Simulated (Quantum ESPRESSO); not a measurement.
# BN: deformation potentials from strained cells, part 2 of 3

What does a small strain do to the gap and valleys of BN? The cell was relaxed beforehand at this level; its volume lies 7.6 % under that of the starting entry.

Quantum ESPRESSO 7.5; DFT LDA, scalar-relativistic, plane waves, GBRV ultrasoft pseudopotentials.

So far. Step 2 (Ground state): At this level the gap is 3.33 eV on the k-mesh of the self-consistent run, which can miss the band edges. Step 3 (Effective masses): The refined gap is 3.221 eV, 104 meV under the value on the ground-state mesh, which misses an extremum.

## Step 9: Strained cell: along x, +1 %

Contents of bands.in:

```
&control
  verbosity = 'high'
   calculation = 'bands'
   prefix = 'x'
   outdir = './tmp'
   pseudo_dir = './pseudo'
/
&system
  nbnd = 10
   ibrav = 0
   nat = 2
   ntyp = 2
   ecutwfc = 45.0
   ecutrho = 270.0
   occupations = 'fixed'
/
&electrons
  diago_full_acc = .true.
  diago_thr_init = 1.0d-9
   conv_thr = 1.0d-10
   mixing_beta = 0.7
   electron_maxstep = 100
/
ATOMIC_SPECIES
 B      10.8100  B.upf
 N      14.0070  N.upf
CELL_PARAMETERS angstrom
     0.000000000    3.257937797    2.155669083
     1.259098274    0.000000000    2.155669083
     1.259098274    3.257937797    0.000000000
ATOMIC_POSITIONS crystal
 B      0.000486807   0.000486807   0.999513193
 N      0.666213193   0.666213193   0.333786807
K_POINTS crystal
 3
   0.000000000  0.500000000  0.500000000 1
  -0.499363930  0.365718335 -0.133640869 1
  -0.499363930 -0.365723061  0.134917735 1
```

Command:

```console
$ OMP_NUM_THREADS=1 mpirun -n 4 pw.x -nk 4 -in bands.in > bands.out
```

What it wrote:

```text
[banner, memory and clock lines left out]
Program PWSCF v.7.5

     Atomic positions and unit cell read from directory:
     ./tmp/x.save/

     Message from routine setup:
     using ibrav=0 with symmetry is DISCOURAGED, use correct ibrav instead

     Message from routine divide_et_impera:
     suboptimal parallelization: some nodes have no k-points

     G-vector sticks info

     bravais-lattice index     =            0
     lattice parameter (alat)  =       7.3823  a.u.
     unit-cell volume          =     119.3469 (a.u.)^3
     number of atoms/cell      =            2
[...]
Computing kpt #:     1  of     1 on this pool

     ethr =  1.00E-09,  avg # of iterations = 21.3

     End of band structure calculation

          k = 1.5513 0.0000 0.0000 (   618 PWs)   bands (ev):

    -9.5004  -3.9798   0.3571   3.0944   8.1965  14.3530  19.3627  23.8739
    25.4454  26.1958

          k = 1.1347-0.5988-0.0000 (   610 PWs)   bands (ev):

    -9.1739  -3.5522  -2.0529   4.9544   9.8960  16.9113  18.1926  18.7576
    21.2900  24.5786

          k = 0.4166 0.0008-0.9061 (   610 PWs)   bands (ev):

    -9.1739  -3.5522  -2.0529   4.9544   9.8960  16.9113  18.1926  18.7576
    21.2900  24.5786

     XML data file, pseudopotentials, collected wavefunctions
```

Wall time 1.9 s (4 MPI ranks of AMD EPYC 7R13 (Zen 3), shared host); peak memory 0.13 GiB; 6.5 s of CPU time.

From the highest filled level of the list; bands 1 to 4 are filled. Levels at the listed points:

```
     k1       k2       k3  band 2 (eV)  band 3 (eV)  band 4 (eV)  band 5 (eV)  band 6 (eV)  band 7 (eV)
      0      0.5      0.5       -8.934       -4.597        -1.86        3.242        9.399        14.41
-0.4994   0.3657  -0.1336       -8.507       -7.007            0        4.942        11.96        13.24
-0.4994  -0.3657   0.1349       -8.507       -7.007            0        4.942        11.96        13.24
```

## Step 10: Ground state of the strained cell: along x, -1 %

The opposite sign, so that central differences cancel the even orders.

The cell differs from the one that the last finished run ended in (b 2.496 → 2.484 Å, c 3.493 → 3.484 Å, α 79.5 → 79.9°).

Contents of relax.in:

```
&control
   calculation = 'relax'
   prefix = 'x'
   outdir = './tmp'
   pseudo_dir = './pseudo'
   tprnfor = .true.
   tstress = .true.
   forc_conv_thr = 1.5d-04
   etot_conv_thr = 1.0d-06
   nstep = 40
/
&system
   ibrav = 0
   nat = 2
   ntyp = 2
   ecutwfc = 45.0
   ecutrho = 270.0
   occupations = 'fixed'
   nbnd = 6
/
&electrons
   conv_thr = 1.0d-10
   mixing_beta = 0.7
   electron_maxstep = 100
/
&ions
/
ATOMIC_SPECIES
 B      10.8100  B.upf
 N      14.0070  N.upf
CELL_PARAMETERS angstrom
     0.000000000    3.257937797    2.155669083
     1.234165634    0.000000000    2.155669083
     1.234165634    3.257937797    0.000000000
ATOMIC_POSITIONS crystal
 B      0.000133308   0.000133308   0.999866692
 N      0.666566692   0.666566692   0.333433308
K_POINTS automatic
 8 8 8 0 0 0
```

Command:

```console
$ OMP_NUM_THREADS=1 mpirun -n 4 pw.x -nk 4 -in relax.in > relax.out
```

What it wrote:

```text
[banner, memory and clock lines left out]
Program PWSCF v.7.5

     Message from routine setup:
     using ibrav=0 with symmetry is DISCOURAGED, use correct ibrav instead

     G-vector sticks info

     bravais-lattice index     =            0
     lattice parameter (alat)  =       7.3823  a.u.
     unit-cell volume          =     116.9836 (a.u.)^3
     number of atoms/cell      =            2
     number of atomic types    =            2
     number of electrons       =         8.00
[...]
Gradient error          =      2.1E-05 Ry/Bohr

     bfgs converged in   4 scf cycles and   3 bfgs steps
     (criteria: energy <  1.0E-06 Ry, force <  1.5E-04 Ry/Bohr)

     End of BFGS Geometry Optimization

     Final energy             =     -26.7334721633 Ry

     File ./tmp/x.bfgs deleted, as requested
Begin final coordinates

ATOMIC_POSITIONS (crystal)
B               -0.0002536015       -0.0002536015        1.0002536015
N                0.6669536015        0.6669536015        0.3330463985
End final coordinates

     XML data file, charge density, pseudopotentials, collected wavefunctions
[key lines of the parts left out:]
!    total energy              =     -26.73347216 Ry
convergence has been achieved in   3 iterations
```

Run time: 6.8 s. Hardware: 4 MPI ranks; peak memory 0.13 GiB.

Hardly anything moved in the relaxation; the energy changed by under 0.2 meV an atom.

## Step 11: Strained cell: along x, -1 %

bands.in, as its differences from that of step 9:

```diff
@@ -28,7 +28,7 @@
      0.000000000    3.257937797    2.155669083
-     1.259098274    0.000000000    2.155669083
-     1.259098274    3.257937797    0.000000000
+     1.234165634    0.000000000    2.155669083
+     1.234165634    3.257937797    0.000000000
 ATOMIC_POSITIONS crystal
- B      0.000486807   0.000486807   0.999513193
- N      0.666213193   0.666213193   0.333786807
+ B     -0.000253602  -0.000253602   1.000253602
+ N      0.666953602   0.666953602   0.333046398
 K_POINTS crystal
```

Command:

```console
$ OMP_NUM_THREADS=1 mpirun -n 4 pw.x -nk 4 -in bands.in > bands.out
```

What it wrote:

```text
[banner, memory and clock lines left out]
Program PWSCF v.7.5

     Atomic positions and unit cell read from directory:
     ./tmp/x.save/

     Message from routine setup:
     using ibrav=0 with symmetry is DISCOURAGED, use correct ibrav instead

     Message from routine divide_et_impera:
     suboptimal parallelization: some nodes have no k-points

     G-vector sticks info

     bravais-lattice index     =            0
     lattice parameter (alat)  =       7.3823  a.u.
     unit-cell volume          =     116.9836 (a.u.)^3
     number of atoms/cell      =            2
[...]
Computing kpt #:     1  of     1 on this pool

     ethr =  1.00E-09,  avg # of iterations = 22.0

     End of band structure calculation

          k = 1.5827 0.0000 0.0000 (   612 PWs)   bands (ev):

    -9.5095  -3.9844   0.7307   3.1430   8.3147  15.2955  19.8148  24.2155
    25.6723  26.8210

          k = 1.1576-0.5988-0.0000 (   604 PWs)   bands (ev):

    -9.0999  -3.5486  -1.8479   5.1177  10.1744  17.2081  18.5612  19.0399
    22.1216  25.0298

          k = 0.4250 0.0008-0.9061 (   604 PWs)   bands (ev):

    -9.0999  -3.5486  -1.8479   5.1177  10.1744  17.2081  18.5612  19.0399
    22.1216  25.0298

     XML data file, pseudopotentials, collected wavefunctions
```

Elapsed: 1.9 s, on 4 MPI ranks; peak memory 0.13 GiB; 6.6 s of CPU time.

From the highest filled level of the list; bands 1 to 4 are filled. Levels at the listed points:

```
     k1       k2       k3  band 2 (eV)  band 3 (eV)  band 4 (eV)  band 5 (eV)  band 6 (eV)  band 7 (eV)
      0      0.5      0.5       -9.102       -4.387       -1.975        3.197        10.18         14.7
-0.4994   0.3657  -0.1336       -8.666       -6.966            0        5.057        12.09        13.44
-0.4994  -0.3657   0.1349       -8.666       -6.966            0        5.057        12.09        13.44
```

## Step 12: Ground state of the strained cell: along y, +1 %

A stretch along y gives the potentials and stresses for that axis.

The cell differs from the one that the last finished run ended in (a 3.907 → 3.934 Å, b 2.484 → 2.490 Å, c 3.484 → 3.519 Å, β 38.7 → 38.5°, γ 61.4 → 61.7°).

relax.in, as its differences from that of step 10:

```diff
@@ -31,5 +31,5 @@
 CELL_PARAMETERS angstrom
-     0.000000000    3.257937797    2.155669083
-     1.234165634    0.000000000    2.155669083
-     1.234165634    3.257937797    0.000000000
+     0.000000000    3.290517175    2.155669083
+     1.246631954    0.000000000    2.155669083
+     1.246631954    3.290517175    0.000000000
 ATOMIC_POSITIONS crystal
```

Command:

```console
$ OMP_NUM_THREADS=1 mpirun -n 4 pw.x -nk 4 -in relax.in > relax.out
```

What it wrote:

```text
[banner, memory and clock lines left out]
Program PWSCF v.7.5

     Message from routine setup:
     using ibrav=0 with symmetry is DISCOURAGED, use correct ibrav instead

     G-vector sticks info

     bravais-lattice index     =            0
     lattice parameter (alat)  =       7.4337  a.u.
     unit-cell volume          =     119.3469 (a.u.)^3
     number of atoms/cell      =            2
     number of atomic types    =            2
     number of electrons       =         8.00
[...]
Energy error            =      7.2E-09 Ry
     Gradient error          =      6.0E-05 Ry/Bohr

     bfgs converged in   1 scf cycles and   0 bfgs steps
     (criteria: energy <  1.0E-06 Ry, force <  1.5E-04 Ry/Bohr)

     End of BFGS Geometry Optimization

     Final energy             =     -26.7338643934 Ry
Begin final coordinates

ATOMIC_POSITIONS (crystal)
B                0.0001333080        0.0001333080        0.9998666920
N                0.6665666920        0.6665666920        0.3334333080
End final coordinates

     XML data file, charge density, pseudopotentials, collected wavefunctions
[key lines of the parts left out:]
!    total energy              =     -26.73386439 Ry
convergence has been achieved in  10 iterations
```

The job ended after 4 s (4 MPI ranks; peak memory 0.13 GiB).

## Step 13: Strained cell: along y, +1 %

bands.in, as its differences from that of step 11:

```diff
@@ -27,8 +27,8 @@
 CELL_PARAMETERS angstrom
-     0.000000000    3.257937797    2.155669083
-     1.234165634    0.000000000    2.155669083
-     1.234165634    3.257937797    0.000000000
+     0.000000000    3.290517175    2.155669083
+     1.246631954    0.000000000    2.155669083
+     1.246631954    3.290517175    0.000000000
 ATOMIC_POSITIONS crystal
- B     -0.000253602  -0.000253602   1.000253602
- N      0.666953602   0.666953602   0.333046398
+ B      0.000133308   0.000133308   0.999866692
+ N      0.666566692   0.666566692   0.333433308
 K_POINTS crystal
```

Command:

```console
$ OMP_NUM_THREADS=1 mpirun -n 4 pw.x -nk 4 -in bands.in > bands.out
```

What it wrote:

```text
[banner, memory and clock lines left out]
Program PWSCF v.7.5

     Atomic positions and unit cell read from directory:
     ./tmp/x.save/

     Message from routine setup:
     using ibrav=0 with symmetry is DISCOURAGED, use correct ibrav instead

     Message from routine divide_et_impera:
     suboptimal parallelization: some nodes have no k-points

     G-vector sticks info

     bravais-lattice index     =            0
     lattice parameter (alat)  =       7.4337  a.u.
     unit-cell volume          =     119.3469 (a.u.)^3
     number of atoms/cell      =            2
[...]
Computing kpt #:     1  of     1 on this pool

     ethr =  1.00E-09,  avg # of iterations = 20.3

     End of band structure calculation

          k = 1.5778 0.0000 0.0000 (   614 PWs)   bands (ev):

    -9.6203  -4.1010   0.4334   3.0474   8.1907  14.7202  19.3903  23.8289
    25.1886  26.4066

          k = 1.1540-0.5970-0.0000 (   614 PWs)   bands (ev):

    -9.2406  -3.6501  -2.0642   4.9089   9.9021  16.9416  18.2373  18.7194
    21.5297  24.6424

          k = 0.4237 0.0008-0.9124 (   614 PWs)   bands (ev):

    -9.2406  -3.6501  -2.0642   4.9089   9.9021  16.9416  18.2373  18.7194
    21.5297  24.6424

     XML data file, pseudopotentials, collected wavefunctions
```

Elapsed: 1.8 s, on 4 MPI ranks; peak memory 0.13 GiB.

From the highest filled level of the list; bands 1 to 4 are filled. Levels at the listed points:

```
     k1       k2       k3  band 2 (eV)  band 3 (eV)  band 4 (eV)  band 5 (eV)  band 6 (eV)  band 7 (eV)
      0      0.5      0.5        -9.01       -4.476       -1.862        3.282        9.811        14.48
-0.4994   0.3657  -0.1336       -8.559       -6.973            0        4.993        12.03        13.33
-0.4994  -0.3657   0.1349       -8.559       -6.973            0        4.993        12.03        13.33
```

## Step 14: Ground state of the strained cell: along y, -1 %

The opposite sign, so that central differences cancel the even orders.

The cell differs from the one that the last finished run ended in (a 3.934 → 3.879 Å, c 3.519 → 3.458 Å, β 38.5 → 39.2°, γ 61.7 → 61.2°).

relax.in, as its differences from that of step 12:

```diff
@@ -31,5 +31,5 @@
 CELL_PARAMETERS angstrom
-     0.000000000    3.290517175    2.155669083
+     0.000000000    3.225358419    2.155669083
      1.246631954    0.000000000    2.155669083
-     1.246631954    3.290517175    0.000000000
+     1.246631954    3.225358419    0.000000000
 ATOMIC_POSITIONS crystal
```

Command:

```console
$ OMP_NUM_THREADS=1 mpirun -n 4 pw.x -nk 4 -in relax.in > relax.out
```

What it wrote:

```text
[banner, memory and clock lines left out]
Program PWSCF v.7.5

     Message from routine setup:
     using ibrav=0 with symmetry is DISCOURAGED, use correct ibrav instead

     G-vector sticks info

     bravais-lattice index     =            0
     lattice parameter (alat)  =       7.3310  a.u.
     unit-cell volume          =     116.9836 (a.u.)^3
     number of atoms/cell      =            2
     number of atomic types    =            2
     number of electrons       =         8.00
[...]
Energy error            =      1.0E-08 Ry
     Gradient error          =      7.1E-05 Ry/Bohr

     bfgs converged in   1 scf cycles and   0 bfgs steps
     (criteria: energy <  1.0E-06 Ry, force <  1.5E-04 Ry/Bohr)

     End of BFGS Geometry Optimization

     Final energy             =     -26.7338310789 Ry
Begin final coordinates

ATOMIC_POSITIONS (crystal)
B                0.0001333080        0.0001333080        0.9998666920
N                0.6665666920        0.6665666920        0.3334333080
End final coordinates

     XML data file, charge density, pseudopotentials, collected wavefunctions
[key lines of the parts left out:]
!    total energy              =     -26.73383108 Ry
convergence has been achieved in   9 iterations
```

Run time: 3.6 s. Hardware: 4 MPI ranks; peak memory 0.13 GiB; 13 s of CPU time.

## Step 15: Strained cell: along y, -1 %

bands.in, as its differences from that of step 13:

```diff
@@ -27,5 +27,5 @@
 CELL_PARAMETERS angstrom
-     0.000000000    3.290517175    2.155669083
+     0.000000000    3.225358419    2.155669083
      1.246631954    0.000000000    2.155669083
-     1.246631954    3.290517175    0.000000000
+     1.246631954    3.225358419    0.000000000
 ATOMIC_POSITIONS crystal
```

Command:

```console
$ OMP_NUM_THREADS=1 mpirun -n 4 pw.x -nk 4 -in bands.in > bands.out
```

What it wrote:

```text
[banner, memory and clock lines left out]
Program PWSCF v.7.5

     Atomic positions and unit cell read from directory:
     ./tmp/x.save/

     Message from routine setup:
     using ibrav=0 with symmetry is DISCOURAGED, use correct ibrav instead

     Message from routine divide_et_impera:
     suboptimal parallelization: some nodes have no k-points

     G-vector sticks info

     bravais-lattice index     =            0
     lattice parameter (alat)  =       7.3310  a.u.
     unit-cell volume          =     116.9836 (a.u.)^3
     number of atoms/cell      =            2
[...]
Computing kpt #:     1  of     1 on this pool

     ethr =  1.00E-09,  avg # of iterations = 21.3

     End of band structure calculation

          k = 1.5560 0.0000 0.0000 (   610 PWs)   bands (ev):

    -9.3856  -3.8602   0.6459   3.1891   8.3243  14.9164  19.7904  24.2628
    25.9377  26.6113

          k = 1.1381-0.6006-0.0000 (   606 PWs)   bands (ev):

    -9.0318  -3.4493  -1.8407   5.1654  10.1688  17.1932  18.5285  19.0803
    21.8481  24.9674

          k = 0.4179 0.0008-0.8998 (   606 PWs)   bands (ev):

    -9.0318  -3.4493  -1.8407   5.1654  10.1688  17.1932  18.5285  19.0803
    21.8481  24.9674

     XML data file, pseudopotentials, collected wavefunctions
```

Run time: 1.8 s. Hardware: 4 MPI ranks; peak memory 0.13 GiB; 6.2 s of CPU time.

From the highest filled level of the list; bands 1 to 4 are filled. Levels at the listed points:

```
     k1       k2       k3  band 2 (eV)  band 3 (eV)  band 4 (eV)  band 5 (eV)  band 6 (eV)  band 7 (eV)
      0      0.5      0.5       -9.026       -4.519       -1.976        3.159        9.751        14.62
-0.4994   0.3657  -0.1336       -8.615       -7.006            0        5.003        12.03        13.36
-0.4994  -0.3657   0.1349       -8.615       -7.006            0        5.003        12.03        13.36
```

## Step 16: Ground state of the strained cell: along z, +1 %

A stretch along z gives the potentials and stresses for that axis.

The cell differs from the one that the last finished run ended in (a 3.879 → 3.918 Å, b 2.490 → 2.509 Å, c 3.458 → 3.488 Å).

relax.in, as its differences from that of step 14:

```diff
@@ -31,5 +31,5 @@
 CELL_PARAMETERS angstrom
-     0.000000000    3.225358419    2.155669083
-     1.246631954    0.000000000    2.155669083
-     1.246631954    3.225358419    0.000000000
+     0.000000000    3.257937797    2.177225774
+     1.246631954    0.000000000    2.177225774
+     1.246631954    3.257937797    0.000000000
 ATOMIC_POSITIONS crystal
```

Command:

```console
$ OMP_NUM_THREADS=1 mpirun -n 4 pw.x -nk 4 -in relax.in > relax.out
```

What it wrote:

```text
[banner, memory and clock lines left out]
Program PWSCF v.7.5

     Message from routine setup:
     using ibrav=0 with symmetry is DISCOURAGED, use correct ibrav instead

     G-vector sticks info

     bravais-lattice index     =            0
     lattice parameter (alat)  =       7.4049  a.u.
     unit-cell volume          =     119.3469 (a.u.)^3
     number of atoms/cell      =            2
     number of atomic types    =            2
     number of electrons       =         8.00
[...]
Gradient error          =      1.0E-05 Ry/Bohr

     bfgs converged in   4 scf cycles and   3 bfgs steps
     (criteria: energy <  1.0E-06 Ry, force <  1.5E-04 Ry/Bohr)

     End of BFGS Geometry Optimization

     Final energy             =     -26.7335117728 Ry

     File ./tmp/x.bfgs deleted, as requested
Begin final coordinates

ATOMIC_POSITIONS (crystal)
B               -0.0002088377       -0.0002088377        1.0002088377
N                0.6669088377        0.6669088377        0.3330911623
End final coordinates

     XML data file, charge density, pseudopotentials, collected wavefunctions
[key lines of the parts left out:]
!    total energy              =     -26.73351177 Ry
convergence has been achieved in   3 iterations
```

The job ended after 6.7 s (4 MPI ranks; peak memory 0.13 GiB).

## Step 17: Strained cell: along z, +1 %

bands.in, as its differences from that of step 15:

```diff
@@ -27,8 +27,8 @@
 CELL_PARAMETERS angstrom
-     0.000000000    3.225358419    2.155669083
-     1.246631954    0.000000000    2.155669083
-     1.246631954    3.225358419    0.000000000
+     0.000000000    3.257937797    2.177225774
+     1.246631954    0.000000000    2.177225774
+     1.246631954    3.257937797    0.000000000
 ATOMIC_POSITIONS crystal
- B      0.000133308   0.000133308   0.999866692
- N      0.666566692   0.666566692   0.333433308
+ B     -0.000208838  -0.000208838   1.000208838
+ N      0.666908838   0.666908838   0.333091162
 K_POINTS crystal
```

Command:

```console
$ OMP_NUM_THREADS=1 mpirun -n 4 pw.x -nk 4 -in bands.in > bands.out
```

What it wrote:

```text
[banner, memory and clock lines left out]
Program PWSCF v.7.5

     Atomic positions and unit cell read from directory:
     ./tmp/x.save/

     Message from routine setup:
     using ibrav=0 with symmetry is DISCOURAGED, use correct ibrav instead

     Message from routine divide_et_impera:
     suboptimal parallelization: some nodes have no k-points

     G-vector sticks info

     bravais-lattice index     =            0
     lattice parameter (alat)  =       7.4049  a.u.
     unit-cell volume          =     119.3469 (a.u.)^3
     number of atoms/cell      =            2
[...]
Computing kpt #:     1  of     1 on this pool

     ethr =  1.00E-09,  avg # of iterations = 20.3

     End of band structure calculation

          k = 1.5716 0.0000 0.0000 (   614 PWs)   bands (ev):

    -9.5951  -4.0392   0.5893   2.9858   8.0871  14.7825  19.4654  23.6484
    25.3746  26.0614

          k = 1.1496-0.6006-0.0000 (   618 PWs)   bands (ev):

    -9.2122  -3.5868  -1.9716   4.9441   9.9212  16.8267  18.2197  18.7899
    21.5875  24.3388

          k = 0.4221 0.0008-0.8999 (   618 PWs)   bands (ev):

    -9.2122  -3.5868  -1.9716   4.9441   9.9212  16.8267  18.2197  18.7899
    21.5875  24.3388

     XML data file, pseudopotentials, collected wavefunctions
```

Elapsed: 1.9 s, on 4 MPI ranks; peak memory 0.13 GiB.

From the highest filled level of the list; bands 1 to 4 are filled. Levels at the listed points:

```
     k1       k2       k3  band 2 (eV)  band 3 (eV)  band 4 (eV)  band 5 (eV)  band 6 (eV)  band 7 (eV)
      0      0.5      0.5       -8.983       -4.355       -1.958        3.143        9.838        14.52
-0.4994   0.3657  -0.1336       -8.531       -6.916            0        4.977        11.88        13.28
-0.4994  -0.3657   0.1349       -8.531       -6.916            0        4.977        11.88        13.28
```

(Continued in part 3 of 3.)

[Launcher and loader lines and one remark on files are left out of these logs.]

[Logs are printed without paths, hosts, clocks, repeated set-up lines and the standing remarks that a program may print on its own settings, such as how far it seeks lower states.]

[Hosts, paths, dates, database ids (printed as entryN), source tags and the programs' standing remarks are cut or masked in the printed files.]
